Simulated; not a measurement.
**Charge state −1 of H_i (bond centre, by O) in Al2O3 (R-3c)**

How does the lattice of Al2O3 (R-3c) respond to H_i (bond centre, by O) at charge −1, and which states lie at the filling edge? The model is a cell of 80 host atoms with 1 H put in.

Calculated with an electronic-structure code; plane-wave PAW DFT, PBEsol; relaxation and single points of a defect supercell at fixed charge in a uniform background.

Most raw output is cut from this account.

## 1. The starting structure

The cell holds 81 atoms: 32 Al, 48 O and 1 H. Cell: a = 10.280 Å, b = 10.280 Å, c = 10.280 Å, α = 55.3°, β = 55.3°, γ = 55.3°. It derives from Al2O3 (space group R-3c). Nearest the centre at fractional (0.526, 0.352, 0.449): H81 at 0.00 Å, Al2 at 0.93 Å, O49 at 0.93 Å, O18 at 2.13 Å, O47 at 2.19 Å, O26 at 2.24 Å, Al53 at 2.24 Å, O20 at 2.24 Å. The cell carries charge −1.

Screening for the image-charge correction: ε∞ = (3.30, 3.30, 3.26), ε0 = (9.72, 9.72, 11.81), computed on the host (DFPT, PBEsol).

The cell's shortest repeat is 9.5 Å.

## 2. Relaxation, PBEsol

Each atom starts 0.05 Å or so off its site in a random direction. Forces are taken at one point at (¼, ¼, ¼). The cell holds 1 electron more than the neutral one, with a uniform background that keeps it neutral on the whole.

The input, qm1.relax/input.yaml:

```yaml
crystal:
  lattice:
    - [4.77386743, 2.75619364, 8.67653806]
    - [-4.77386743, 2.75619364, 8.67653806]
    - [0.0, -5.51238729, 8.67653806]
  atoms:
    - { symbol: Al, position: [0.32396044, 0.32396044, 0.32396044] }
    - { symbol: Al, position: [0.42603956, 0.42603956, 0.42603956] }
    - { symbol: Al, position: [0.07396044, 0.07396044, 0.07396044] }
    - { symbol: Al, position: [0.17603956, 0.17603956, 0.17603956] }
    - { symbol: O, position: [0.22207012, 0.02792988, 0.375] }
    - { symbol: O, position: [0.47207012, 0.125, 0.27792988] }
    - { symbol: O, position: [0.02792988, 0.375, 0.22207012] }
    - { symbol: O, position: [0.375, 0.22207012, 0.02792988] }
    - { symbol: O, position: [0.125, 0.27792988, 0.47207012] }
    - { symbol: O, position: [0.27792988, 0.47207012, 0.125] }
    - { symbol: Al, position: [0.32396044, 0.32396044, 0.82396044] }
    - { symbol: Al, position: [0.42603956, 0.42603956, 0.92603956] }
    - { symbol: Al, position: [0.07396044, 0.07396044, 0.57396044] }
    - { symbol: Al, position: [0.17603956, 0.17603956, 0.67603956] }
    - { symbol: O, position: [0.22207012, 0.02792988, 0.875] }
    - { symbol: O, position: [0.47207012, 0.125, 0.77792988] }
    - { symbol: O, position: [0.02792988, 0.375, 0.72207012] }
    - { symbol: O, position: [0.375, 0.22207012, 0.52792988] }
    - { symbol: O, position: [0.125, 0.27792988, 0.97207012] }
    - { symbol: O, position: [0.27792988, 0.47207012, 0.625] }
    - { symbol: Al, position: [0.32396044, 0.82396044, 0.32396044] }
    - { symbol: Al, position: [0.42603956, 0.92603956, 0.42603956] }
    - { symbol: Al, position: [0.07396044, 0.57396044, 0.07396044] }
    - { symbol: Al, position: [0.17603956, 0.67603956, 0.17603956] }
    - { symbol: O, position: [0.22207012, 0.52792988, 0.375] }
    - { symbol: O, position: [0.47207012, 0.625, 0.27792988] }
    - { symbol: O, position: [0.02792988, 0.875, 0.22207012] }
    - { symbol: O, position: [0.375, 0.72207012, 0.02792988] }
    - { symbol: O, position: [0.125, 0.77792988, 0.47207012] }
    - { symbol: O, position: [0.27792988, 0.97207012, 0.125] }
    - { symbol: Al, position: [0.32396044, 0.82396044, 0.82396044] }
    - { symbol: Al, position: [0.42603956, 0.92603956, 0.92603956] }
    - { symbol: Al, position: [0.07396044, 0.57396044, 0.57396044] }
    - { symbol: Al, position: [0.17603956, 0.67603956, 0.67603956] }
    - { symbol: O, position: [0.22207012, 0.52792988, 0.875] }
    - { symbol: O, position: [0.47207012, 0.625, 0.77792988] }
    - { symbol: O, position: [0.02792988, 0.875, 0.72207012] }
    - { symbol: O, position: [0.375, 0.72207012, 0.52792988] }
    - { symbol: O, position: [0.125, 0.77792988, 0.97207012] }
    - { symbol: O, position: [0.27792988, 0.97207012, 0.625] }
    - { symbol: Al, position: [0.82396044, 0.32396044, 0.32396044] }
    - { symbol: Al, position: [0.92603956, 0.42603956, 0.42603956] }
    - { symbol: Al, position: [0.57396044, 0.07396044, 0.07396044] }
    - { symbol: Al, position: [0.67603956, 0.17603956, 0.17603956] }
    - { symbol: O, position: [0.72207012, 0.02792988, 0.375] }
    - { symbol: O, position: [0.97207012, 0.125, 0.27792988] }
    - { symbol: O, position: [0.52792988, 0.375, 0.22207012] }
    - { symbol: O, position: [0.875, 0.22207012, 0.02792988] }
    - { symbol: O, position: [0.625, 0.27792988, 0.47207012] }
    - { symbol: O, position: [0.77792988, 0.47207012, 0.125] }
    - { symbol: Al, position: [0.82396044, 0.32396044, 0.82396044] }
    - { symbol: Al, position: [0.92603956, 0.42603956, 0.92603956] }
    - { symbol: Al, position: [0.57396044, 0.07396044, 0.57396044] }
    - { symbol: Al, position: [0.67603956, 0.17603956, 0.67603956] }
    - { symbol: O, position: [0.72207012, 0.02792988, 0.875] }
    - { symbol: O, position: [0.97207012, 0.125, 0.77792988] }
    - { symbol: O, position: [0.52792988, 0.375, 0.72207012] }
    - { symbol: O, position: [0.875, 0.22207012, 0.52792988] }
    - { symbol: O, position: [0.625, 0.27792988, 0.97207012] }
    - { symbol: O, position: [0.77792988, 0.47207012, 0.625] }
    - { symbol: Al, position: [0.82396044, 0.82396044, 0.32396044] }
    - { symbol: Al, position: [0.92603956, 0.92603956, 0.42603956] }
    - { symbol: Al, position: [0.57396044, 0.57396044, 0.07396044] }
    - { symbol: Al, position: [0.67603956, 0.67603956, 0.17603956] }
    - { symbol: O, position: [0.72207012, 0.52792988, 0.375] }
    - { symbol: O, position: [0.97207012, 0.625, 0.27792988] }
    - { symbol: O, position: [0.52792988, 0.875, 0.22207012] }
    - { symbol: O, position: [0.875, 0.72207012, 0.02792988] }
    - { symbol: O, position: [0.625, 0.77792988, 0.47207012] }
    - { symbol: O, position: [0.77792988, 0.97207012, 0.125] }
    - { symbol: Al, position: [0.82396044, 0.82396044, 0.82396044] }
    - { symbol: Al, position: [0.92603956, 0.92603956, 0.92603956] }
    - { symbol: Al, position: [0.57396044, 0.57396044, 0.57396044] }
    - { symbol: Al, position: [0.67603956, 0.67603956, 0.67603956] }
    - { symbol: O, position: [0.72207012, 0.52792988, 0.875] }
    - { symbol: O, position: [0.97207012, 0.625, 0.77792988] }
    - { symbol: O, position: [0.52792988, 0.875, 0.72207012] }
    - { symbol: O, position: [0.875, 0.72207012, 0.52792988] }
    - { symbol: O, position: [0.625, 0.77792988, 0.97207012] }
    - { symbol: O, position: [0.77792988, 0.97207012, 0.625] }
    - { symbol: H, position: [0.525524, 0.35206, 0.448988] }
  host:
    repeats: [2, 2, 2]
    atoms:
      - { symbol: Al, position: [0.64792089, 0.64792089, 0.64792089] }
      - { symbol: Al, position: [0.85207911, 0.85207911, 0.85207911] }
      # ... 8 more atoms of the perfect host
total_charge: -1
basis:
  ecutwfc: 420
  xc_grid: 2
hamiltonian:
  xc: pbesol
kpoints:
  mp_grid: { grid: [1, 1, 1], shift: [0.25, 0.25, 0.25] }
scf:
  occupations: { method: fixed }
  max_iter: 80
output:
  forces: true
  charged_corrections:
    epsilon: [3.3, 3.3, 3.26]
    static_epsilon: [9.72, 9.72, 11.81]
    defect_position: [0.525524, 0.35206, 0.448988]
relax:
  f_tol: 0.02
  max_steps: 80
  random_displacement: { amplitude: 0.05, seed: 3669 }
checkpoint:
  write: "../qm1.relax.run"
  compress: false
  write_wavefunctions: true
  write_every: 100000
```

The run is started by

```bash
$ dft run input.yaml --threads 8 --pin off --max-ram 22609MiB --backend cpu --events-out ev --progress --plain --runs-dir out
```

Run time: 81 s. Hardware: 8 threads of Arm Neoverse V2, shared host; peak memory 1.4 GiB.

The steps of the relaxation:

| step | energy less that of the first step (eV) | largest force component (eV/Å) |
| --- | --- | --- |
| 1 | 0.0000 | 30.1323 |
| 2 | -5.8630 | 16.0517 |
| 3 | -10.2420 | 5.4580 |
| 4 | -11.8288 | 4.4918 |
| 5 | -12.9224 | 3.6755 |
| 6 | -13.6408 | 2.3288 |
| 7 | -14.0888 | 0.9563 |
| 8 | -14.4102 | 0.6757 |
| 9 | -14.6689 | 0.6924 |
| 10 | -14.9611 | 0.7879 |
| 11 | -15.3570 | 0.8717 |
| 12 | -15.5840 | 0.1629 |
| 13 | -15.5894 | 0.0136 |
| 14 | -15.5894 | 0.0137 |

The atoms that moved most (Å, from the sites as typed, ahead of the random displacement, the mean shift of all atoms taken out):

| atom | dx | dy | dz | length |
| --- | --- | --- | --- | --- |
| H81 | -0.818 | 0.056 | 1.486 | 1.697 |
| Al73 | 0.010 | -0.001 | -0.270 | 0.271 |
| Al2 | 0.010 | -0.001 | 0.233 | 0.234 |
| O49 | 0.155 | 0.009 | -0.072 | 0.172 |
| O20 | -0.054 | -0.131 | -0.072 | 0.159 |
| O26 | -0.071 | 0.120 | -0.072 | 0.157 |
| O57 | 0.091 | -0.121 | 0.035 | 0.156 |
| O65 | 0.074 | 0.130 | 0.035 | 0.154 |

The largest force component ends at 0.0137 eV/Å, within the tolerance of 0.02 eV/Å. The energy fell by 15.59 eV, counted from the randomly displaced start.

Neighbours of H81 at the end:

| atom | distance (Å) |
| --- | --- |
| Al73 | 1.673 |
| Al2 | 1.673 |
| O65 | 2.134 |
| O26 | 2.134 |
| O49 | 2.134 |
| O57 | 2.134 |
| O20 | 2.134 |
| O38 | 2.134 |

## 3. Levels and charges at this geometry

Defect states can disperse in a cell of this size, so the energy is taken again at a 2×2×2 shifted mesh, on the relaxed structure. This run also reports how far each state near the gap is spread.

The sampling is now a 2×2×2 shifted mesh.

The input, qm1.point/input.yaml:

```yaml
crystal:
  checkpoint: "../qm1.relax.run"
  host: checkpoint
total_charge: -1
basis:
  ecutwfc: 420
  xc_grid: 2
hamiltonian:
  xc: pbesol
kpoints:
  mp_grid: { grid: [2, 2, 2], shift: [0.5, 0.5, 0.5] }
scf:
  occupations: { method: fermi_dirac, width: 0.01 }
  max_iter: 80
output:
  forces: true
  eigenvalues: true
  charged_corrections:
    epsilon: [3.3, 3.3, 3.26]
    static_epsilon: [9.72, 9.72, 11.81]
    defect_position: [0.525524, 0.35206, 0.448988]
  eigenstates: { localisation: true }
  populations: true
  band_densities: [{ bands: [v1, v1] }, { bands: [c1, c1] }]
  write_density: true
  write_potential: true
  volumetric_format: npy
checkpoint:
  read: "../qm1.relax.run"
  write: "../qm1.point.run"
  compress: false
  write_wavefunctions: false
  write_every: 100000
```

The job ended after 36 s (8 threads; peak memory 3.7 GiB; 4.6 min of CPU time).

Under PBEsol at a 2×2×2 shifted mesh the largest force component on this structure is 0.07 eV/Å.

States next to the filling edge at the first k-point, on the run's own zero (eigenstates.tsv). The participation number counts the atoms that a state is spread over, of 81; bands count from 0.

| spin | band | energy (eV) | occupation | participation | largest share on | share |
| --- | --- | --- | --- | --- | --- | --- |
| both | 187 | 7.370 | 2.00 | 43.6 | O60 | 0.05 |
| both | 188 | 7.370 | 2.00 | 44.2 | O47 | 0.05 |
| both | 189 | 7.373 | 2.00 | 31.2 | O36 | 0.06 |
| both | 190 | 7.543 | 2.00 | 47.9 | O25 | 0.04 |
| both | 191 | 7.543 | 2.00 | 47.8 | O69 | 0.04 |
| both | 192 | 10.408 | 2.00 | 4.0 | H81 | 0.47 |
| both | 193 | 14.010 | 0.00 | 79.4 | O6 | 0.01 |
| both | 194 | 15.398 | 0.00 | 75.4 | Al2 | 0.03 |
| both | 195 | 16.183 | 0.00 | 37.4 | Al2 | 0.08 |
| both | 196 | 16.474 | 0.00 | 49.9 | O20 | 0.04 |
| both | 197 | 16.475 | 0.00 | 49.9 | O49 | 0.05 |

Under PBEsol at the first k-point of a 2×2×2 shifted mesh, the highest filled state is spread over 4 of 81 atoms, and the lowest empty one, 3.60 eV above it, is spread over 79 of 81 atoms.

Löwdin populations of the atoms near the centre, and their excess over far atoms of the same element, which can also hold differences between inequivalent host sites (the log counts sites from 0):

| atom | distance from the centre (Å) | electrons | excess |
| --- | --- | --- | --- |
| Al2 | 0.84 | 1.801 | 0.057 |
| O49 | 1.04 | 6.786 | 0.002 |
| H81 | 1.70 | 1.315 | - |
| O18 | 2.12 | 6.784 | 0.001 |
| O47 | 2.18 | 6.784 | 0.001 |
| Al53 | 2.26 | 1.745 | 0.001 |
| O20 | 2.35 | 6.786 | 0.002 |
| O26 | 2.36 | 6.786 | 0.002 |

Smooth density of the highest filled band in the bc plane at fractional x = 0.526, through the centre, with atoms of O and Al and H within 0.45 Å of it.

Ten steps, logarithmic in the rise over the least value, from '0' (0.00 × 1e-1 Å⁻³) to '9' (8.47 × 1e-1 Å⁻³), each cell a mean:
```
00000000000000000000000000000
00000000000000000000000000000
00000001111000000000000000000
00000001332100000000000000000
00000001355200000000000000000
00000000146300000000000000000
00000000026741000000000000000
00000000014652000000000000000
00000000000111000000000000000
00000000002345420000000000000
00000000002567764100000000000
00000000111479986300000000000
00000000010268997520000000000
00000000000036776520000000000
00000000000002444320000000000
00000000000000011100000000000
00000000000000013320000000000
00000000000000003441000000000
00000000000000000011000000000
00000000000000000122100000000
00000000000000000112100000000
00000000000000000001100000000
00000000000000000000000000000
00000000000000000000000000000
```
Columns run along b (10.3 Å), rows up along c (10.3 Å). Atoms in or near the plane, at fractional coordinates: O at (0.12, 0.28), O at (0.12, 0.78), O at (0.64, 0.26), O at (0.62, 0.78), Al at (0.07, 0.07), O at (0.37, 0.22), Al at (0.07, 0.57), O at (0.36, 0.74), Al at (0.57, 0.07), O at (0.87, 0.22), Al at (0.56, 0.56), O at (0.87, 0.72), H at (0.50, 0.50).

Smooth density of the lowest empty band in the bc plane at fractional x = 0.526, through the centre, with atoms of O and Al and H within 0.45 Å of it.

Ten steps, logarithmic in the rise over the least value, from '_' (0.03 × 1e-2 Å⁻³) to '@' (3.73 × 1e-2 Å⁻³), each cell a mean:
```
++++++========--::::::--++++++++++++++======--::::::==++++
++======------------::--++++++++================----==++++
==----------::..::::----==++==----==================++++++
::......----::____....--====--....::--====--::::--==++++==
..==**++..----..==****----==::..++++----====..::==--==++==
----####++::--::==%%@@##------..++##**::--==::==%%%%++--==
==----**++::--==::++####++::====::==**==::==--::%%@@@@++--
====--::....--====::::==--..==++++--::....--==--==##%%**::
========--::----==--..__..__::==++++++--::::--==--::==--::
++==----====------::....::::::::--==++++==::::::--------==
++++==----==--::......::==++++--::::==++==::____::--====++
++**++======----::..__::==**##**--::--++++--......::==++++
++++++++==----------....--++##**==::::======--....::==++++
++========----========::::--==++==::::--======--::::==++++
==----======------==++====::::::::..::--==============++++
::..::::--====::..::==++++==--______::--====--::::====++==
..==**++::--==::..====--==++==....::..--====::::--::--====
----####++::==--::##%%##----==::--++++::--==::==##%%++::==
==----**++::--==::++@@@@##::----::++##++::----::##@@@@++::
==++==::::..::====::++%%##==::==--::--==..::--::--##%%**::
==========--::--==--::::--::::------::..____::--::::----..
++++====++==--::::----------==++==------::____::--------==
++**++====++==::....--====++++**++==--==--::____..--====++
++++++++======--......--++++++****++======--......::==++++
```
Columns run along b (10.3 Å), rows up along c (10.3 Å). Atoms in or near the plane, at fractional coordinates: O at (0.12, 0.28), O at (0.12, 0.78), O at (0.64, 0.26), O at (0.62, 0.78), Al at (0.07, 0.07), O at (0.37, 0.22), Al at (0.07, 0.57), O at (0.36, 0.74), Al at (0.57, 0.07), O at (0.87, 0.22), Al at (0.56, 0.56), O at (0.87, 0.72), H at (0.50, 0.50).

(Continued in part 2 of 2.)

[Logs are printed without paths, hosts, clocks, repeated set-up lines and the standing remarks that a program may print on its own settings, such as how far it seeks lower states.]

[Hosts, paths, dates, database ids (printed as entryN), source tags and the programs' standing remarks are cut or masked in the printed files.]

[A defect's name tells the site on which it was built; relaxed atoms can leave that site.]

[For some hosts the program warned that the k-mesh of the response run may be too coarse for force constants and the static dielectric constant; such warnings are not shown here.]
